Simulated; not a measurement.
# The substitutional impurity Ga_C in C (Fd-3m) at charge +1

How does the lattice of C (Fd-3m) respond to Ga_C at charge +1, and which states lie at the filling edge? The model is a cell of 128 host atoms with 1 C taken out and 1 Ga put in.

Program: an electronic-structure code. Level of theory: plane-wave PAW DFT, PBEsol; relaxation and single points of a defect supercell at fixed charge in a uniform background. Results are calculated unless marked as measured.

## 1. Set-up

The cell holds 128 atoms: 127 C and 1 Ga. Its edges and angles: a = 10.052 Å, b = 10.052 Å, c = 10.052 Å, α = 60.0°, β = 60.0°, γ = 60.0°. It derives from C (space group Fd-3m). Nearest the centre at fractional (0.500, 0.500, 0.500): Ga85 at 0.00 Å, C86 at 1.54 Å, C54 at 1.54 Å, C78 at 1.54 Å, C84 at 1.54 Å, C83 at 2.51 Å, C93 at 2.51 Å, C87 at 2.51 Å. The cell carries charge +1.

Screening for the image-charge correction: ε∞ = 5.87, ε0 = 5.87, from a response run on this crystal (DFPT, PBEsol) at that run's own cell.

The cell's shortest repeat is 10.1 Å.

## 2. Relaxing the atoms, PBEsol

Each atom starts 0.05 Å or so off its site in a random direction: a symmetric start keeps its symmetry, and would miss off-centre moves and Jahn–Teller distortions. Forces are taken at one point at (¼, ¼, ¼). The cell holds 1 electron fewer than the neutral one, with a uniform background that keeps it neutral on the whole.

A first try with fixed occupations did not converge (60 cycles in all, 48 s). This run has a Fermi–Dirac width of 0.01 eV.

qp1.relax_smeared/input.yaml reads:

```yaml
crystal:
  lattice:
    - [0.0, 7.107606, 7.107606]
    - [7.107606, 0.0, 7.107606]
    - [7.107606, 7.107606, 0.0]
  atoms:
    - { symbol: C, position: [0.0, 0.0, 0.0] }
    - { symbol: C, position: [0.0625, 0.0625, 0.0625] }
[... 19 atom lines left out ...]
    - { symbol: C, position: [0.0625, 0.5625, 0.5625] }
[... 1 atom line left out ...]
    - { symbol: C, position: [0.0625, 0.5625, 0.8125] }
[... 5 atom lines left out ...]
    - { symbol: C, position: [0.0625, 0.8125, 0.5625] }
[... 15 atom lines left out ...]
    - { symbol: C, position: [0.3125, 0.3125, 0.5625] }
    - { symbol: C, position: [0.25, 0.25, 0.75] }
    - { symbol: C, position: [0.3125, 0.3125, 0.8125] }
[... 3 atom lines left out ...]
    - { symbol: C, position: [0.3125, 0.5625, 0.3125] }
    - { symbol: C, position: [0.25, 0.5, 0.5] }
    - { symbol: C, position: [0.3125, 0.5625, 0.5625] }
    - { symbol: C, position: [0.25, 0.5, 0.75] }
    - { symbol: C, position: [0.3125, 0.5625, 0.8125] }
[... 2 atom lines left out ...]
    - { symbol: C, position: [0.25, 0.75, 0.25] }
    - { symbol: C, position: [0.3125, 0.8125, 0.3125] }
    - { symbol: C, position: [0.25, 0.75, 0.5] }
    - { symbol: C, position: [0.3125, 0.8125, 0.5625] }
    - { symbol: C, position: [0.25, 0.75, 0.75] }
[... 6 atom lines left out ...]
    - { symbol: C, position: [0.5625, 0.0625, 0.5625] }
[... 1 atom line left out ...]
    - { symbol: C, position: [0.5625, 0.0625, 0.8125] }
[... 3 atom lines left out ...]
    - { symbol: C, position: [0.5625, 0.3125, 0.3125] }
    - { symbol: C, position: [0.5, 0.25, 0.5] }
    - { symbol: C, position: [0.5625, 0.3125, 0.5625] }
    - { symbol: C, position: [0.5, 0.25, 0.75] }
    - { symbol: C, position: [0.5625, 0.3125, 0.8125] }
[... 1 atom line left out ...]
    - { symbol: C, position: [0.5625, 0.5625, 0.0625] }
    - { symbol: C, position: [0.5, 0.5, 0.25] }
    - { symbol: C, position: [0.5625, 0.5625, 0.3125] }
    - { symbol: Ga, position: [0.5, 0.5, 0.5] }
    - { symbol: C, position: [0.5625, 0.5625, 0.5625] }
    - { symbol: C, position: [0.5, 0.5, 0.75] }
    - { symbol: C, position: [0.5625, 0.5625, 0.8125] }
[... 1 atom line left out ...]
    - { symbol: C, position: [0.5625, 0.8125, 0.0625] }
    - { symbol: C, position: [0.5, 0.75, 0.25] }
    - { symbol: C, position: [0.5625, 0.8125, 0.3125] }
    - { symbol: C, position: [0.5, 0.75, 0.5] }
    - { symbol: C, position: [0.5625, 0.8125, 0.5625] }
[... 7 atom lines left out ...]
    - { symbol: C, position: [0.8125, 0.0625, 0.5625] }
[... 4 atom lines left out ...]
    - { symbol: C, position: [0.75, 0.25, 0.25] }
    - { symbol: C, position: [0.8125, 0.3125, 0.3125] }
    - { symbol: C, position: [0.75, 0.25, 0.5] }
    - { symbol: C, position: [0.8125, 0.3125, 0.5625] }
    - { symbol: C, position: [0.75, 0.25, 0.75] }
[... 3 atom lines left out ...]
    - { symbol: C, position: [0.75, 0.5, 0.25] }
    - { symbol: C, position: [0.8125, 0.5625, 0.3125] }
    - { symbol: C, position: [0.75, 0.5, 0.5] }
[... 5 atom lines left out ...]
    - { symbol: C, position: [0.75, 0.75, 0.25] }
[... 4 atom lines left out ...]
    - { symbol: C, position: [0.8125, 0.8125, 0.8125] }
  host:
    repeats: [4, 4, 4]
    atoms:
      - { symbol: C, position: [0.0, 0.0, 0.0] }
      - { symbol: C, position: [0.25, 0.25, 0.25] }
total_charge: 1
basis:
  ecutwfc: 420
  xc_grid: 2
hamiltonian:
  xc: pbesol
kpoints:
  mp_grid: { grid: [1, 1, 1], shift: [0.25, 0.25, 0.25] }
scf:
  occupations: { method: fermi_dirac, width: 0.01 }
  max_iter: 60
output:
  forces: true
  charged_corrections:
    epsilon: 5.87
    static_epsilon: 5.87
    defect_position: [0.5, 0.5, 0.5]
relax:
  f_tol: 0.02
  max_steps: 80
  random_displacement: { amplitude: 0.05, seed: 3444 }
checkpoint:
  write: "../qp1.relax_smeared.run"
  compress: false
  write_wavefunctions: true
  write_every: 100000
```

Started as:

```sh
$ dft run input.yaml --threads 8 --pin off --max-ram 22609MiB --backend cpu --events-out ev --progress --plain --runs-dir out
```

Numbers of over 12 decimals in the logs are rounded to 6 here.

What it wrote:

```text
[... repeated set-up lines and file paths are left out, and long positions are rounded to six places ...]
Engine: dft, aarch64-unknown-linux-gnu
Pseudopotentials: kind: paw
Pseudopotential: C, paw, valence charge 4, recommended cutoff 420 eV (normal), C.paw
Pseudopotential: Ga, paw, valence charge 13, recommended cutoff 420 eV (normal), Ga.paw
Functional definition: PBEsol
  exchange = pbesol_x
  correlation = pbesol_c
Crystal: 128 atoms, lattice volume = 718.125 Å³
Basis set: ecut = 420 eV, 14163 PW (Γ), exchange–correlation on 144×144×144 points (8 copies of the dense FFT grid, shifted against one another)
Bands: 388, of which v1, the nominal top of the filled ones, is band 260 counted from 1 (259 counted from 0)
Symmetry: 1 space group operations
k-points: 1
Non-local potential: C, projectors of the file, l = 0: 2, l = 1: 2, l = 2: 1
Non-local potential: Ga, projectors of the file, l = 0: 2, l = 1: 2, l = 2: 3, l = 3: 1
PAW form: soft (Blöchl's): semilocal exchange-correlation on the pseudo side does not see the compensation charge
PAW frozen core: C, regenerated for the run's functional, and the local potential with it (the file was generated under x = pbe(κ = 0.804, μ = 0.219515), c = pbe(β = 0.066725))
PAW frozen core: Ga, regenerated for the run's functional, and the local potential with it (the file was generated under x = pbe(κ = 0.804, μ = 0.219515), c = pbe(β = 0.066725))
PAW one-centre angular grid: C, 110 points (default); XC on 64 Gauss nodes
PAW one-centre angular grid: Ga, 590 points (default); XC on 64 Gauss nodes
Initial density: superposition of atomic densities (neutral atoms scaled as one to the charged cell's electrons: chi_scale 0, normalization atom), corrected by the library's trained network
Initial wavefunctions: pseudopotential atomic-orbital guess
Functional: x = pbesol(κ = 0.804, μ = 0.123457), c = pbesol(β = 0.046)
SCF iter   1: F=—  HF=-35055.827804 eV  |F-HF|=—  |Δ(HF+E_count)|=         —  Δρ=8.10e-3  dr2=5.67e-1  ethr=1.77e-3  ⟨swp⟩=6.0  Hψ=1709  notcnv=0  defer=58
preconditioner: auto → Kerker (q_TF=auto, 2.585 Å⁻¹)  [metal: Δε(μ)=0.019 eV  Ē_g=17.063 eV  σ=0.010 eV  W_gap=0.44  n_scr=180 (ndim 8)  ℏωp=31.6 eV  f_vac=0.000  D(μ)=80.34/eV (n_scr^D=1066)]
SCF iter   2: F=—  HF=-35055.741967 eV  |F-HF|=—  |Δ(HF+E_count)|=   8.58e-2  Δρ=4.44e-3  dr2=2.13e-1  ethr=1.09e-4  ⟨swp⟩=2.0  Hψ=455  notcnv=0  defer=118
SCF iter   3: F=—  HF=-35055.691279 eV  |F-HF|=—  |Δ(HF+E_count)|=   5.07e-2  Δρ=2.23e-3  dr2=6.56e-2  ethr=4.10e-5  ⟨swp⟩=2.0  Hψ=519  notcnv=0  defer=118
SCF iter   4: F=—  HF=-35055.685188 eV  |F-HF|=—  |Δ(HF+E_count)|=   6.09e-3  Δρ=6.52e-4  dr2=1.33e-2  ethr=1.26e-5  ⟨swp⟩=3.0  Hψ=288  notcnv=0  defer=118
SCF iter   5: F=—  HF=-35055.683573 eV  |F-HF|=—  |Δ(HF+E_count)|=   1.61e-3  Δρ=5.76e-4  dr2=5.52e-3  ethr=2.56e-6  ⟨swp⟩=2.0  Hψ=522  notcnv=0  defer=118
SCF iter   6: F=—  HF=-35055.681594 eV  |F-HF|=—  |Δ(HF+E_count)|=   1.98e-3  Δρ=2.24e-4  dr2=1.50e-3  ethr=1.06e-6  ⟨swp⟩=2.0  Hψ=636  notcnv=0  defer=118
SCF iter   7: F=—  HF=-35055.681303 eV  |F-HF|=—  |Δ(HF+E_count)|=   2.91e-4  Δρ=8.13e-5  dr2=9.81e-5  ethr=2.89e-7  ⟨swp⟩=2.0  Hψ=513  notcnv=0  defer=118
SCF iter   8: F=—  HF=-35055.681290 eV  |F-HF|=—  |Δ(HF+E_count)|=   1.29e-5  Δρ=4.73e-5  dr2=3.12e-5  ethr=1.89e-8  ⟨swp⟩=2.0  Hψ=513  notcnv=0  defer=118
SCF iter   9: F=—  HF=-35055.681287 eV  |F-HF|=—  |Δ(HF+E_count)|=   3.05e-6  Δρ=4.40e-5  dr2=1.85e-5  ethr=1.92e-9  ⟨swp⟩=4.0  Hψ=919  notcnv=0
SCF iter  10: F=-35055.681283 eV  HF=-35055.681285 eV  |F-HF|=2.57e-6  |Δ(HF+E_count)|=   1.84e-6  Δρ=1.04e-5  dr2=2.90e-6  ethr=1.92e-9  ⟨swp⟩=2.0  Hψ=905  notcnv=0
SCF 1 converged in 10 iterations: F = -35055.681283 eV  dr2 = 2.90e-6
  greatest PAW one-centre occupation: 0.997 electrons in one spin orbital (limit 2), on the Ga atom at site 84 (counted from 0), in its partial waves of l = 2
relax step   1: F+E_penalty+E_count = -35055.68128289 eV  Δ(F+E_penalty+E_count) = +0.000e0 eV  max|allowed force component| = 1.237e1 eV/Å  Δτ_max = 0.0000 Å  (10 SCF iters, dr2 threshold 1.00e-5 eV, accepted)
[... the SCF cycles and remarks between the steps are left out from here to the last step ...]
relax step   2: F+E_penalty+E_count = -35067.93109442 eV  Δ(F+E_penalty+E_count) = -1.225e1 eV  max|allowed force component| = 5.136e0 eV/Å  Δτ_max = 0.1528 Å  (9 SCF iters, dr2 threshold 1.00e-4 eV, accepted)
relax step   3: F+E_penalty+E_count = -35070.67497873 eV  Δ(F+E_penalty+E_count) = -2.744e0 eV  max|allowed force component| = 3.758e0 eV/Å  Δτ_max = 0.2000 Å  (11 SCF iters, dr2 threshold 1.00e-4 eV, accepted)
relax step   4: F+E_penalty+E_count = -35071.15459821 eV  Δ(F+E_penalty+E_count) = -4.796e-1 eV  max|allowed force component| = 5.591e-1 eV/Å  Δτ_max = 0.1726 Å  (10 SCF iters, dr2 threshold 1.00e-4 eV, accepted)
relax step   5: F+E_penalty+E_count = -35069.90256048 eV  Δ(F+E_penalty+E_count) = +1.252e0 eV  max|allowed force component| = 3.627e0 eV/Å  Δτ_max = 0.1302 Å  (7 SCF iters, dr2 threshold 1.95e-5 eV, rejected (line search))
relax step   6: F+E_penalty+E_count = -35071.18601822 eV  Δ(F+E_penalty+E_count) = -3.142e-2 eV  max|allowed force component| = 2.677e-1 eV/Å  Δτ_max = 0.0177 Å  (12 SCF iters, accepted)
relax step   7: F+E_penalty+E_count = -35070.27314957 eV  Δ(F+E_penalty+E_count) = +9.129e-1 eV  max|allowed force component| = 1.992e0 eV/Å  Δτ_max = 0.1000 Å  (7 SCF iters, dr2 threshold 4.48e-6 eV, rejected (line search))
relax step   8: F+E_penalty+E_count = -35071.20229687 eV  Δ(F+E_penalty+E_count) = -1.628e-2 eV  max|allowed force component| = 2.723e-1 eV/Å  Δτ_max = 0.0082 Å  (10 SCF iters, accepted)
relax step   9: F+E_penalty+E_count = -35070.98286569 eV  Δ(F+E_penalty+E_count) = +2.194e-1 eV  max|allowed force component| = 1.626e0 eV/Å  Δτ_max = 0.0488 Å  (6 SCF iters, dr2 threshold 1.70e-5 eV, rejected (line search))
relax step  10: F+E_penalty+E_count = -35071.21437210 eV  Δ(F+E_penalty+E_count) = -1.208e-2 eV  max|allowed force component| = 9.903e-2 eV/Å  Δτ_max = 0.0077 Å  (10 SCF iters, accepted)
relax step  11: F+E_penalty+E_count = -35071.21428184 eV  Δ(F+E_penalty+E_count) = +9.026e-5 eV  max|allowed force component| = 8.661e-2 eV/Å  Δτ_max = 0.0062 Å  (6 SCF iters, dr2 threshold 1.30e-6 eV, rejected (line search))
relax step  12: F+E_penalty+E_count = -35071.21541221 eV  Δ(F+E_penalty+E_count) = -1.040e-3 eV  max|allowed force component| = 1.866e-2 eV/Å  Δτ_max = 0.0030 Å  (6 SCF iters, accepted)
relax step  13: F+E_penalty+E_count = -35071.21545699 eV  Δ(F+E_penalty+E_count) = -4.478e-5 eV  max|allowed force component| = 2.221e-2 eV/Å  Δτ_max = 0.0010 Å  (6 SCF iters, accepted)
SCF iter   1: F=—  HF=-35071.216272 eV  |F-HF|=—  |Δ(HF+E_count)|=         —  Δρ=8.81e-5  dr2=7.31e-5  ethr=8.66e-8  ⟨swp⟩=4.0  Hψ=829  notcnv=0  defer=118
SCF iter   2: F=—  HF=-35071.215487 eV  |F-HF|=—  |Δ(HF+E_count)|=   7.85e-4  Δρ=3.09e-5  dr2=7.56e-6  ethr=1.41e-8  ⟨swp⟩=1.0  Hψ=447  notcnv=0  defer=118
SCF iter   3: F=—  HF=-35071.215485 eV  |F-HF|=—  |Δ(HF+E_count)|=   1.55e-6  Δρ=9.33e-6  dr2=8.84e-7  ethr=1.45e-9  ⟨swp⟩=2.0  Hψ=475  notcnv=0  defer=118
SCF iter   4: F=—  HF=-35071.215485 eV  |F-HF|=—  |Δ(HF+E_count)|=   1.38e-7  Δρ=2.58e-6  dr2=1.22e-7  ethr=1.70e-10  ⟨swp⟩=2.0  Hψ=475  notcnv=0  defer=118
iter 5 did not close the SCF: its close was put off for the readings that it lacked (scf_convergence_deferred on its scf_iter line)
SCF iter   5: F=-35071.215485 eV  HF=-35071.215485 eV  |F-HF|=1.54e-8  |Δ(HF+E_count)|=   1.58e-8  Δρ=1.05e-6  dr2=8.49e-9  ethr=2.35e-11  ⟨swp⟩=2.0  Hψ=492  notcnv=0  defer=118
SCF iter   6: F=-35071.215485 eV  HF=-35071.215485 eV  |F-HF|=1.83e-9  |Δ(HF+E_count)|=   4.03e-9  Δρ=4.03e-7  dr2=1.46e-9  ethr=1.63e-12  ⟨swp⟩=2.0  Hψ=1108  notcnv=0
SCF 14 converged in 6 iterations: F = -35071.215485 eV  dr2 = 1.46e-9
relax step  14: F+E_penalty+E_count = -35071.21548516 eV  Δ(F+E_penalty+E_count) = -2.817e-5 eV  max|allowed force component| = 6.786e-3 eV/Å  Δτ_max = 0.0006 Å  (6 SCF iters, accepted)
NSCF: frozen V_eff on 1 k-points
the band table was solved once a step of the walk had ended and its energy, with any forces and stress, was formed, with the checks that follow a solve (1669 applications of the Hamiltonian). They found nothing against the state; [...]
SCF converged after 6 iterations
Free energy (F): -35071.215485 eV
Harris-Foulkes:  -35071.215485 eV  (|F-HF|=1.83e-9)
Internal energy: -35071.215323 eV  (E = F + TS)
E sigma→0 (E₀):  -35071.215404 eV
Entropy (-TS):   -0.000163 eV (-0.001 meV/atom)
Fermi energy:    13.985737 eV
--- Per-component energies (eV) ---
  E_band       = 2339.619434
  E_kinetic    = 11872.512787
  E_local      = -9568.628158  (includes V_loc(G=0)·N_el)
  E_nonlocal   = 3822.453404
  E_hartree    = 2602.323198
  E_xc         = -6222.900568
  E_vxc        = -7721.983664  (∫ρ·V_xc dr)
  E_paw        = -14057.305412  (= ΣΔE_a)
  E_vpaw       = -1269.383158  (= ΣTr[D̂ρ^β])
  E_aug_tail   = 0.000925  (compensation charges beyond the density's cutoff)
  E_ewald      = -23523.214240
  E_core_change = 3.542742  (= ΣΔE_core)
  E_smearing   = -0.000163  (= −TS)
  E_closure    = 0.000000  (closes the sum)
  E_deformation_potential = 22.051693  (in the stress; not in F)
  Σ components = -35071.215485   (vs F -35071.215485, Δ=0.00e0)
--- Forces (eV/Å), atoms counted from 1 ---
  atom   1  C     -0.00005023     0.00001525    -0.00018539
  atom   2  C      0.00013141    -0.00052373     0.00024589
  [... 51 atoms left out ...]
  atom  54  C     -0.00046657     0.00014122     0.00112165
  [... 22 atoms left out ...]
  atom  77  C      0.00055084     0.00202198    -0.00203410
  atom  78  C     -0.00207725    -0.00152426     0.00571298
  atom  79  C      0.00139134     0.00058488    -0.00097557
  [... 3 atoms left out ...]
  atom  83  C      0.00214434     0.00119440    -0.00278081
  atom  84  C     -0.00678622     0.00026518     0.00506513
  atom  85  Ga     0.00349854     0.00013237    -0.00440977
  atom  86  C     -0.00309917     0.00043504     0.00242465
  [... 4 atoms left out ...]
  atom  91  C      0.00366680     0.00228853    -0.00334199
  [... 1 atom left out ...]
  atom  93  C      0.00075911     0.00064492    -0.00059421
  [... 35 atoms left out ...]
  max |Σ_I F_I| component: 2.31e-5 eV/Å
--- Charged-cell corrections in eV (Makov–Payne, q = +1.000 e, ε = 5.870) ---
  F (periodic)     = -35071.215485  (uncorrected; the corrections below are reported, never added to it)
  E_corr1          = +0.395600  (monopole, q²α_M/2εL)
  F Makov-Payne    = -35070.819885  (F + E_corr1; no measured alignment; for a localised charge, not one spread in a band: unchecked)
  no potential alignment in this run, which stands beside a crystal: run the host's input off dft write-host-input, and read the two finished runs by dft place-levels (neither reads a slab, a wire or a sheet, whose cell leaves a vacuum)
--- Band table (eV) ---
  k-point 0: bands = ["-7.9347", "-7.0692", "-6.5649", "-6.5185", [... 380 left out ...] "24.5641", "24.5850", "24.5943", "24.6366"]
--- Relaxed structure (14 steps of the walk, 10 accepted, 0 SCFs on fresh bases) ---
  F+E_penalty+E_count = -35071.21548516 eV   max|allowed force component| = 6.786e-3 eV/Å
  atoms:
    - { symbol: C, position: [6.131648734237288e-5, -2.7455713561497566e-5, -2.1347494413171788e-5] }
    - { symbol: C, position: [0.062689, 0.062115, 0.062616] }
    [... 51 atoms left out ...]
    - { symbol: C, position: [0.282261, 0.568391, 0.575363] }
    [... 22 atoms left out ...]
    - { symbol: C, position: [0.500286, 0.246237, 0.500208] }
    - { symbol: C, position: [0.572134, 0.279621, 0.572221] }
    - { symbol: C, position: [0.499242, 0.249372, 0.751251] }
    [... 3 atoms left out ...]
    - { symbol: C, position: [0.501540, 0.500949, 0.244021] }
    - { symbol: C, position: [0.575338, 0.568459, 0.282244] }
    - { symbol: Ga, position: [0.498947, 0.505030, 0.498734] }
    - { symbol: C, position: [0.572765, 0.571922, 0.572753] }
    [... 4 atoms left out ...]
    - { symbol: C, position: [0.500909, 0.752935, 0.246495] }
    [... 1 atom left out ...]
    - { symbol: C, position: [0.501741, 0.754232, 0.501631] }
    [... 35 atoms left out ...]
```

The job ended after 2.8 min (8 threads of Arm Neoverse V2, shared host; peak memory 2 GiB).

The steps of the relaxation:

```csv
step,energy less that of the first step (eV),largest force component (eV/Å)
1,0.0000,12.3670
2,-12.2498,5.1358
3,-14.9937,3.7583
4,-15.4733,0.5591
5,-14.2213,3.6273
6,-15.5047,0.2677
7,-14.5919,1.9915
8,-15.5210,0.2723
9,-15.3016,1.6264
10,-15.5331,0.0990
11,-15.5330,0.0866
12,-15.5341,0.0187
13,-15.5342,0.0222
14,-15.5342,0.0068
```

Relaxation steps 5, 7, 9, 11 were tried and not accepted.

The atoms that moved most (Å, from the sites as typed, ahead of the random displacement):

```
atom      dx      dy      dz  length
 C78  -0.164   0.136  -0.166   0.270
 C54   0.133  -0.125  -0.173   0.252
 C84  -0.172  -0.125   0.133   0.251
 C86   0.140   0.145   0.140   0.245
C115  -0.041  -0.024   0.046   0.067
 C55   0.046  -0.024  -0.041   0.066
 C93   0.042   0.023   0.042   0.064
 C87   0.042   0.032   0.024   0.058
```

The largest force component ends at 0.0068 eV/Å, within the tolerance of 0.02 eV/Å. The energy fell by 15.53 eV, counted from the randomly displaced start.

Neighbours of Ga85 at the end:

| atom | distance (Å) |
| --- | --- |
| C86 | 1.763 |
| C84 | 1.778 |
| C54 | 1.780 |
| C78 | 1.850 |
| C61 | 2.513 |
| C91 | 2.514 |
| C93 | 2.534 |
| C109 | 2.553 |
| C79 | 2.554 |
| C117 | 2.558 |
| C87 | 2.559 |
| C83 | 2.568 |
| C53 | 2.568 |
| C115 | 2.575 |
| C55 | 2.576 |
| C77 | 2.587 |

[end of part 1 of 2]

[Logs are printed without paths, hosts, clocks, repeated set-up lines and the standing remarks that a program may print on its own settings, such as how far it seeks lower states.]

[Hosts, paths, dates, database ids (printed as entryN), source tags and the programs' standing remarks are cut or masked in the printed files.]

[A defect's name tells the site on which it was built; relaxed atoms can leave that site.]

[For some hosts the program warned that the k-mesh of the response run may be too coarse for force constants and the static dielectric constant; such warnings are not shown here.]
